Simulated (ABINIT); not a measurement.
Two runs on PbBrCl (P4/nmm).

It takes space group P4/nmm (No. 129, tetragonal). The conventional cell has a = 4.703 Å, b = 4.703 Å, c = 7.902 Å, α = 90.00°, β = 90.00°, γ = 90.00°. Nearest to Pb lie 4 Cl at 2.99 Å and 5 Br at 3.18 to 3.48 Å. Br has 5 Pb at 3.18 to 3.48 Å nearest. Nearest to Cl lie 4 Pb at 2.99 Å. Farther neighbours and most contacts between anions are not listed.

```
Pb Br Cl
1.0
     4.70305    0.00000    0.00000
     0.00000    4.70305    0.00000
     0.00000    0.00000    7.90241
Pb Br Cl
2 2 2
Direct
  0.50000 0.00000 0.76694
  0.00000 0.50000 0.23306
  0.00000 0.50000 0.63517
  0.50000 0.00000 0.36483
  0.00000 0.00000 0.00000
  0.50000 0.50000 0.00000
```

The cell and positions are those that the Materials Project relaxed with its own functionals (PBE, PBE+U or r2SCAN), kept fixed. Spin-orbit coupling is left out unless a run names it.

The first (ABINIT, G0W0 on LDA, norm-conserving files, 2×2×1 mesh, 161 bands, screening to 106.1 eV, Godby-Needs plasmon pole) moved the gap on the mesh from 3.64 eV to 5.42 eV.

Question: What gap does the second give (ABINIT, evGW on LDA, norm-conserving files, 2×2×1 mesh, 161 bands, screening to 106.1 eV, Godby-Needs plasmon pole, carried to self-consistency)?

5.94 eV, that is +0.52 eV from the first. Updating W too weakens the screening and widens the gap further.

A denser mesh or path gives a starting gap of 2.89 eV: the GW mesh misses a band edge, so its gaps are not the fundamental one.

The 2×2×1 mesh is coarse for this cell, which bears on the long-range parts of exchange and screening.

Measured cost of this study's runs, whether or not they are used above (ABINIT, LDA, PbBrCl, 6 atoms, cutoff 34 Ha), on shared hosts:

| run | k-mesh | bands | screening cutoff | frequencies | hardware | runs | wall time |
| --- | --- | --- | --- | --- | --- | --- | --- |
| SCF | 4×4×4 | – | – | – | 4 MPI ranks of Arm Neoverse V1 | 1 | 2.6 min |
| states at fixed density | 2×2×1 | 177 | – | – | 3 MPI ranks of Arm Neoverse V1 | 1 | 96 s |
| screening | 2×2×1 | 161 | 3.9 Ha | plasmon pole | 4 MPI ranks of Arm Neoverse V1 | 1 | 57 s |
| G0W0 self-energy | 2×2×1 | 161 | 3.9 Ha | plasmon pole | 4 MPI ranks of Arm Neoverse V1 | 1 | 22 s |
| screening, one cycle | 2×2×1 | 161 | 3.9 Ha | plasmon pole | 4 MPI ranks of Arm Neoverse V1 | 6 | 15 to 47 s each |
| evGW self-energy, one cycle | 2×2×1 | 161 | 3.9 Ha | plasmon pole | 4 MPI ranks of Arm Neoverse V1 | 3 | 81 s each |

Each time is that of one step. Some steps read the files of earlier runs, which need not all be listed here.

[Paths, hosts, dates, memory and timing lines, banners, echoed tables and standing remarks are left out of the program output.]

[Logs are printed without paths, hosts, clocks, repeated set-up lines and the standing remarks that a program may print on its own settings, such as how far it seeks lower states.]

[Runs of the session that timed out or met a known fault of the program may be left out.]

[Hosts, paths, dates, database ids (printed as entryN), source tags and the programs' standing remarks are cut or masked in the printed files.]

[G0W0 gaps are taken among the corrected bands and points alone; a level outside them can change the order at an edge.]

[Where the unnamed code stands beside ABINIT at settings called matched, ABINIT's density can come from a denser mesh and the files from another edition; pairs whose starting gaps differed by over 0.03 eV were left out, so agreement reads better than it is.]
